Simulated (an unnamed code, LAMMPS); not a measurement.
**Structural relaxation of amorphous ZrO2 at 5.04 g/cm^3 (84 atoms)**

How does amorphous ZrO2 at 5.04 g/cm^3 (84 atoms) relax, and what do bonds, charges and levels look like afterwards?

Main program and level: unnamed code; Kohn-Sham DFT, PBE, PAW (set soft_2), plane waves.

**1. The structure**

The cell holds 84 atoms: 28 Zr and 56 O. Cell: a = 10.434 Å, b = 10.434 Å, c = 10.434 Å, α = 90.0°, β = 90.0°, γ = 90.0°. 84 atoms (28 Zr, 56 O) placed at random at 5.04 g/cm³, melted at 5000 K for 10 ps at fixed volume with the Morse and Coulomb pair potential with partial charges (Pedone, Malavasi, Menziani, Cormack and Segre, J. Phys. Chem. B 110, 11780 (2006)). Quenched from 5000 K to 300 K at 50 K/ps and fixed volume, held 5 ps, then minimised at fixed cell. The density is one point of a scan and needn't be that of the real material.

Limits known from the start: The quench rate of 50 K/ps is many orders above laboratory rates, so the cell is likely richer in defects and strain than a real sample. The network of bonds at the start is that of the classical potential that made the cell. Only the Γ point is sampled in the main run, in a cell whose shortest periodic width is 10 Å.

**2. How the cell was made**

A classical potential supplies the starting structure, since it reaches far longer times than DFT.

This step: classical MD, Morse and Coulomb pair potential with partial charges (Pedone, Malavasi, Menziani, Cormack and Segre, J. Phys. Chem. B 110, 11780 (2006)) (LAMMPS 22 Jul 2025 - Update 4).

in.lmp reads:

```
# melt-quench of Zr28O56
units metal
atom_style charge
boundary p p p
region box block 0 10.4337 0 10.4337 0 10.4337
create_box 2 box
mass 1 91.2240   # Zr
mass 2 15.9990   # O
create_atoms 1 random 28 35088 NULL overlap 1.5 maxtry 2000
create_atoms 2 random 56 35095 NULL overlap 1.5 maxtry 2000
pair_style hybrid/overlay pedone 5.5 coul/long 8.0
pair_coeff * * coul/long
pair_coeff 1 2 pedone 0.206237 2.479675 2.436997 1   # Zr-O
pair_coeff 2 2 pedone 0.042395 1.379316 3.618701 22   # O-O
set type 1 charge 2.4
set type 2 charge -1.2
kspace_style pppm 1.0e-4
neigh_modify delay 0 every 1 check yes
thermo_style custom step time temp pe press density
thermo_modify norm yes
timestep 0.002
thermo 100
min_style cg
minimize 1e-4 1e-4 200 2000
reset_timestep 0
velocity all create 5000 35089 mom yes dist gaussian
fix lim all nve/limit 0.05
fix lan all langevin 5000 5000 0.2 35090 zero yes
thermo 500
run 1000 post no
unfix lim
unfix lan
thermo 833
fix md all nvt temp 5000 5000 0.2
run 5000 post no
unfix md
thermo 4700
fix md all nvt temp 5000 300 0.2
run 47000 post no
unfix md
thermo 1250
fix md all nvt temp 300 300 0.2
run 2500 post no
unfix md
thermo 100
min_style cg
minimize 0 1e-3 2000 20000
write_dump all custom glass.dump id type xs ys zs modify sort id
```

On the command line:

```console
$ lmp -in in.lmp -log none -nocite
```

Numbers of over 12 decimals in the logs are rounded to 6 here.

The log of the run:

```text
LAMMPS (22 Jul 2025 - Update 4)
Created orthogonal box = (0 0 0) to (10.4337 10.4337 10.4337)
Created 28 atoms
Created 56 atoms
PPPM initialization ...
  G vector (1/distance) = 0.3864214
  grid = 12 12 12
  estimated relative force accuracy = 5.5394965e-05
   Step          Time           Temp          PotEng         Press         Density
         0   0              0              0.46405987     1626915.5      5.0440607
        84   0.168          0             -15.054646      17647.892      5.0440607
Minimization stats:
  Stopping criterion = energy tolerance
[... 36 lines left out ...]
     55000   110            325.09573     -15.181888     -54991.002      5.0440607
     55500   111            291.82338     -15.170262     -61345.86       5.0440607
   Step          Time           Temp          PotEng         Press         Density
     55500   111            291.82338     -15.170262     -61345.86       5.0440607
     55517   111.034        291.82338     -15.217037     -65042.063      5.0440607
Minimization stats:
  Stopping criterion = linesearch alpha is zero
  Energy initial, next-to-last, final =
      -15.170261722206  -15.2170370092119  -15.2170370092119
  Force two-norm initial, final = 13.214417 0.41904875
  Iterations, force evaluations = 17 67
```

**3. Single point at the start**

The forces at the start show how far the geometry lies from a minimum of this functional.

input.yaml reads:

```yaml
crystal:
  lattice:
    - [10.4337, 0.0, 0.0]
    - [0.0, 10.4337, 0.0]
    - [0.0, 0.0, 10.4337]
  atoms:
    - { symbol: Zr, position: [0.99066, 0.28765, 0.70364] }
    - { symbol: Zr, position: [0.93684, 0.9497, 0.39571] }
    - { symbol: Zr, position: [0.73393, 0.04604, 0.86] }
    - { symbol: Zr, position: [0.43876, 0.03665, 0.75366] }
    - { symbol: Zr, position: [0.26231, 0.42266, 0.31454] }
    - { symbol: Zr, position: [0.61661, 0.51671, 0.28467] }
    - { symbol: Zr, position: [0.36195, 0.12857, 0.1192] }
    - { symbol: Zr, position: [0.3953, 0.65841, 0.48874] }
    - { symbol: Zr, position: [0.70889, 0.73907, 0.53125] }
    - { symbol: Zr, position: [0.67485, 0.49181, 0.69775] }
    - { symbol: Zr, position: [0.92079, 0.30987, 0.33906] }
    - { symbol: Zr, position: [0.50974, 0.72941, 0.85679] }
    - { symbol: Zr, position: [0.67986, 0.80809, 0.16642] }
    - { symbol: Zr, position: [0.28706, 0.40272, 0.68621] }
    - { symbol: Zr, position: [0.44126, 0.97052, 0.39607] }
    - { symbol: Zr, position: [0.69451, 0.1015, 0.23016] }
    - { symbol: Zr, position: [0.20686, 0.72798, 0.80876] }
    - { symbol: Zr, position: [0.6706, 0.22675, 0.53728] }
    - { symbol: Zr, position: [0.51533, 0.34017, 0.98265] }
    - { symbol: Zr, position: [0.14108, 0.35623, 0.03863] }
    - { symbol: Zr, position: [0.84165, 0.69287, 0.91215] }
    - { symbol: Zr, position: [0.99068, 0.92774, 0.7013] }
    - { symbol: Zr, position: [0.2048, 0.15211, 0.49802] }
    - { symbol: Zr, position: [0.02918, 0.60753, 0.52718] }
    - { symbol: Zr, position: [0.31876, 0.74162, 0.15548] }
    - { symbol: Zr, position: [0.82288, 0.36768, 0.00774] }
    - { symbol: Zr, position: [0.01305, 0.63756, 0.21124] }
    - { symbol: Zr, position: [0.10752, 0.96919, 0.05931] }
    - { symbol: O, position: [0.65829, 0.72708, 0.98517] }
    - { symbol: O, position: [0.33811, 0.3371, 0.13099] }
    - { symbol: O, position: [0.02234, 0.01554, 0.23176] }
    - { symbol: O, position: [0.86093, 0.72041, 0.11254] }
    - { symbol: O, position: [0.21162, 0.57681, 0.44657] }
    - { symbol: O, position: [0.71583, 0.36876, 0.38181] }
    - { symbol: O, position: [0.18888, 0.21985, 0.6932] }
    - { symbol: O, position: [0.51201, 0.68315, 0.18653] }
    - { symbol: O, position: [0.53702, 0.34238, 0.64334] }
    - { symbol: O, position: [0.36593, 0.8455, 0.75496] }
    - { symbol: O, position: [0.74506, 0.99988, 0.05899] }
    - { symbol: O, position: [0.69354, 0.2441, 0.91585] }
    - { symbol: O, position: [0.3065, 0.10395, 0.32003] }
    - { symbol: O, position: [0.62597, 0.09204, 0.68575] }
    - { symbol: O, position: [0.57443, 0.12142, 0.40072] }
    - { symbol: O, position: [0.79542, 0.50578, 0.86438] }
    - { symbol: O, position: [0.17566, 0.15505, 0.0418] }
    - { symbol: O, position: [0.53696, 0.95035, 0.21947] }
    - { symbol: O, position: [0.5289, 0.82319, 0.50154] }
    - { symbol: O, position: [0.71353, 0.67955, 0.3357] }
    - { symbol: O, position: [0.90744, 0.1054, 0.74966] }
    - { symbol: O, position: [0.80074, 0.33532, 0.6455] }
    - { symbol: O, position: [0.08727, 0.7571, 0.64977] }
    - { symbol: O, position: [0.96838, 0.50369, 0.3615] }
    - { symbol: O, position: [0.11806, 0.91675, 0.8625] }
    - { symbol: O, position: [0.03592, 0.6628, 0.88692] }
    - { symbol: O, position: [0.43338, 0.51029, 0.34843] }
    - { symbol: O, position: [0.20745, 0.56443, 0.18427] }
    - { symbol: O, position: [0.57987, 0.57898, 0.53381] }
    - { symbol: O, position: [0.10753, 0.31709, 0.24873] }
    - { symbol: O, position: [0.97052, 0.47277, 0.0965] }
    - { symbol: O, position: [0.07493, 0.00464, 0.53208] }
    - { symbol: O, position: [0.36346, 0.04834, 0.5684] }
    - { symbol: O, position: [0.42392, 0.16718, 0.91122] }
    - { symbol: O, position: [0.08944, 0.46183, 0.65968] }
    - { symbol: O, position: [0.3066, 0.93978, 0.09217] }
    - { symbol: O, position: [0.29121, 0.33173, 0.49111] }
    - { symbol: O, position: [0.98875, 0.31086, 0.90567] }
    - { symbol: O, position: [0.2615, 0.40644, 0.88442] }
    - { symbol: O, position: [0.33494, 0.80028, 0.35154] }
    - { symbol: O, position: [0.99702, 0.75395, 0.38069] }
    - { symbol: O, position: [0.0306, 0.26035, 0.49987] }
    - { symbol: O, position: [0.65849, 0.7, 0.7283] }
    - { symbol: O, position: [0.53204, 0.50027, 0.85441] }
    - { symbol: O, position: [0.65333, 0.4406, 0.10298] }
    - { symbol: O, position: [0.56471, 0.93269, 0.86637] }
    - { symbol: O, position: [0.82634, 0.1403, 0.4093] }
    - { symbol: O, position: [0.85218, 0.87692, 0.83818] }
    - { symbol: O, position: [0.83116, 0.24682, 0.16992] }
    - { symbol: O, position: [0.84546, 0.88106, 0.56383] }
    - { symbol: O, position: [0.33999, 0.70227, 0.95875] }
    - { symbol: O, position: [0.84059, 0.60035, 0.59251] }
    - { symbol: O, position: [0.33032, 0.60227, 0.6773] }
    - { symbol: O, position: [0.76663, 0.92504, 0.30256] }
    - { symbol: O, position: [0.12061, 0.78538, 0.13078] }
    - { symbol: O, position: [0.54619, 0.20096, 0.1361] }
kpoints:
  mp_grid: { grid: [1, 1, 1] }
hamiltonian:
  xc: pbe
scf:
  occupations: { method: fermi_dirac, width: 0.025 }
output:
  forces: true
```

On the command line:

```console
$ dft run input.yaml --threads 4 --pin off --max-ram 8192MiB --backend cpu --events-out ev --progress --plain --runs-dir out
```

The log of the run:

```text
Engine: dft, aarch64-unknown-linux-gnu
Pseudopotentials: kind: paw
Pseudopotential: Zr, paw, valence charge 12, recommended cutoff 420 eV (normal), Zr.paw
Pseudopotential: O, paw, valence charge 6, recommended cutoff 420 eV (normal), O.paw
Functional definition: PBE
  parameter kappa = 0.804
  parameter beta = 0.066725
  exchange = pbe_x(kappa = kappa, mu = beta*pi^2/3)
  correlation = pbe_c(beta = beta)
Crystal: 84 atoms, lattice volume = 1135.834 Å³
Basis set: ecut = 420 eV, 22119 PW (Γ), exchange–correlation on 144×144×144 points (8 copies of the dense FFT grid, shifted against one another)
Bands: 420, of which v1, the nominal top of the filled ones, is band 336 counted from 1 (335 counted from 0)
Symmetry: 1 space group operations
Space group: P1 (ITA 1), of the structure as read, at distance tolerance 1.0e-4 Å
k-points: 1
Non-local potential: Zr, projectors of the file, l = 0: 3, l = 1: 2, l = 2: 2, l = 3: 2
Non-local potential: O, projectors of the file, l = 0: 2, l = 1: 2, l = 2: 1
PAW form: soft (Blöchl's): semilocal exchange-correlation on the pseudo side does not see the compensation charge
PAW one-centre angular grid: Zr, 590 points (default); XC on 64 Gauss nodes
PAW one-centre angular grid: O, 110 points (default); XC on 64 Gauss nodes
Initial density: superposition of atomic densities (neutral atoms: chi_scale 0, normalization atom), corrected by the library's trained network
Initial wavefunctions: pseudopotential atomic-orbital guess
Functional: x = pbe(κ = 0.804, μ = 0.219515), c = pbe(β = 0.066725)
SCF iter   1: F=—  HF=-149055.913596 eV  |F-HF|=—  |Δ(HF+E_count)|=         —  Δρ=4.15e-3  dr2=1.89e-1  ethr=1.77e-3  ⟨swp⟩=4.0  Hψ=1527  notcnv=0  defer=51
preconditioner: auto → Resta (q_TF=auto, 2.500 Å⁻¹)  ε∞=3.9  [insulator: Δε(μ)=2.993 eV  Ē_g=16.002 eV  σ=0.025 eV  W_gap=1.00  n_scr=304 (ndim 8)  ℏωp=27.3 eV  f_vac=0.054  D(μ)=0.00/eV (n_scr^D=0)  ε∞_Penn≈3.9]
SCF iter   2: F=—  HF=-149055.888191 eV  |F-HF|=—  |Δ(HF+E_count)|=   2.54e-2  Δρ=2.21e-3  dr2=3.18e-2  ethr=2.82e-5  ⟨swp⟩=2.0  Hψ=827  notcnv=0  defer=76
SCF iter   3: F=—  HF=-149055.889080 eV  |F-HF|=—  |Δ(HF+E_count)|=   8.89e-4  Δρ=1.00e-3  dr2=9.04e-3  ethr=4.73e-6  ⟨swp⟩=2.0  Hψ=519  notcnv=0  defer=45
automatic band count: iteration 3 solves 389 bands in place of 420: the levels show a gap, and the empty bands left out lie too high to hold charge; the band table lists the bands solved (type scf.n_extra_bands for more)
SCF iter   4: F=—  HF=-149055.890781 eV  |F-HF|=—  |Δ(HF+E_count)|=   1.70e-3  Δρ=2.59e-4  dr2=7.11e-4  ethr=1.35e-6  ⟨swp⟩=2.0  Hψ=516  notcnv=0  defer=45
SCF iter   5: F=—  HF=-149055.891074 eV  |F-HF|=—  |Δ(HF+E_count)|=   2.92e-4  Δρ=1.89e-4  dr2=3.81e-4  ethr=1.06e-7  ⟨swp⟩=2.0  Hψ=568  notcnv=0  defer=45
SCF iter   6: F=—  HF=-149055.891052 eV  |F-HF|=—  |Δ(HF+E_count)|=   2.18e-5  Δρ=5.35e-5  dr2=2.85e-5  ethr=5.67e-8  ⟨swp⟩=2.0  Hψ=519  notcnv=0  defer=45
SCF iter   7: F=—  HF=-149055.893808 eV  |F-HF|=—  |Δ(HF+E_count)|=   2.76e-3  Δρ=3.12e-5  dr2=1.08e-5  ethr=4.24e-9  ⟨swp⟩=2.0  Hψ=717  notcnv=0  defer=45
SCF iter   8: F=—  HF=-149055.893808 eV  |F-HF|=—  |Δ(HF+E_count)|=   6.19e-7  Δρ=9.78e-6  dr2=1.06e-6  ethr=1.61e-9  ⟨swp⟩=2.0  Hψ=567  notcnv=0  defer=45
SCF iter   9: F=—  HF=-149055.893809 eV  |F-HF|=—  |Δ(HF+E_count)|=   1.13e-6  Δρ=3.57e-6  dr2=1.76e-7  ethr=1.57e-10  ⟨swp⟩=2.0  Hψ=519  notcnv=0  defer=45
SCF iter  10: F=—  HF=-149055.893810 eV  |F-HF|=—  |Δ(HF+E_count)|=   1.76e-7  Δρ=3.71e-6  dr2=1.48e-7  ethr=1.49e-11  ⟨swp⟩=4.0  Hψ=1229  notcnv=0
SCF iter  11: F=-149055.893810 eV  HF=-149055.893810 eV  |F-HF|=7.54e-9  |Δ(HF+E_count)|=   3.84e-9  Δρ=7.35e-7  dr2=5.60e-9  ethr=1.49e-11  ⟨swp⟩=2.0  Hψ=1136  notcnv=0
SCF 1 converged in 11 iterations: F = -149055.893810 eV  dr2 = 5.60e-9
  greatest PAW one-centre occupation: 0.995 electrons in one spin orbital (limit 2), on the Zr atom at site 5 (counted from 0), in its partial waves of l = 0
SCF converged after 11 iterations
Free energy (F): -149055.893810 eV
Harris-Foulkes:  -149055.893810 eV  (|F-HF|=7.54e-9)
Internal energy: -149055.893810 eV  (E = F + TS)
E sigma→0 (E₀):  -149055.893810 eV
Fermi energy:    10.037190 eV
--- Per-component energies (eV) ---
  E_band       = -3940.014738
  E_kinetic    = 19107.812825
  E_local      = -41715.240971  (includes V_loc(G=0)·N_el)
  E_nonlocal   = 4800.252882
  E_hartree    = 14351.579677
  E_xc         = -8684.352599
  E_vxc        = -10648.417774  (∫ρ·V_xc dr)
  E_paw        = -91517.766716  (= ΣΔE_a)
  E_vpaw       = -4187.716184  (= ΣTr[D̂ρ^β])
  E_aug_tail   = 0.138164  (compensation charges beyond the density's cutoff)
  E_ewald      = -45398.317071
  E_smearing   = -0.000000  (= −TS)
  E_closure    = -0.000000  (closes the sum)
  Σ components = -149055.893810   (vs F -149055.893810, Δ=0.00e0)
--- Forces (eV/Å), atoms counted from 1 ---
  atom   1  Zr     0.03238778    -0.03630294    -0.41100273
  atom   2  Zr     0.55080556     0.15352710    -1.55986582
  atom   3  Zr    -0.13254875    -0.26742828     0.66322280
  atom   4  Zr     0.72393409    -0.28326112     0.64219123
  atom   5  Zr    -0.56791138    -0.22457379     0.60631907
  atom   6  Zr     0.25000572     0.15486287     0.74732884
  atom   7  Zr     0.50129952    -0.61738264     0.78003607
  atom   8  Zr     0.36054841    -0.04534550    -0.05695389
  atom   9  Zr     0.18988091     0.23609981    -0.43873790
  atom  10  Zr    -1.06548858    -0.84147395     0.13873602
  atom  11  Zr     0.26623140    -0.05492725    -0.05211897
  atom  12  Zr     1.11194878    -0.02837870    -0.11059294
  atom  13  Zr    -0.97730146    -0.37856646     0.42119579
  atom  14  Zr    -0.48112179    -0.09424513     0.85241859
[...]
atom  83  O      0.23775929     0.18570849    -0.00864777
  atom  84  O     -0.36860050     0.04883559    -0.12431197
  max |Σ_I F_I| component: 2.07e-5 eV/Å
```

It took 13 s on 4 threads of Arm Neoverse V2, shared host; peak memory 1.5 GiB; 51 s of CPU time.

Numbers from this run:

```
free energy            : -149055.8938 eV
free energy per atom   : -1774.4749 eV/atom
SCF cycles             : 11
r.m.s. force component : 0.3866 eV/Å
longest force          : 1.775 eV/Å
Fermi energy           : 10.04 eV
```

The r.m.s. force component of 0.39 eV/Å sets the starting point.

Neighbours are counted within 2.82 Å (O-Zr).

Length of the force by element and coordination:

| element | coordination | atoms | mean length of the force (eV/Å) | spread | least | most |
| --- | --- | --- | --- | --- | --- | --- |
| O | all | 56 | 0.429 | 0.213 | 0.0285 | 0.950 |
| O | 2 | 3 | 0.465 | 0.107 | 0.340 | 0.602 |
| O | 3 | 47 | 0.437 | 0.226 | 0.0285 | 0.950 |
| O | 4 | 6 | 0.349 | 0.0968 | 0.190 | 0.463 |
| Zr | all | 28 | 0.862 | 0.378 | 0.277 | 1.77 |
| Zr | 5 | 2 | 1.10 | 0.0964 | 1.01 | 1.20 |
| Zr | 6 | 21 | 0.810 | 0.398 | 0.277 | 1.77 |
| Zr | 7 | 5 | 0.983 | 0.286 | 0.595 | 1.36 |

(Part 1 of 4 ends here.)

[Logs are printed without paths, hosts, clocks, repeated set-up lines and the standing remarks that a program may print on its own settings, such as how far it seeks lower states.]

[Hosts, paths, dates, database ids (printed as entryN), source tags and the programs' standing remarks are cut or masked in the printed files.]
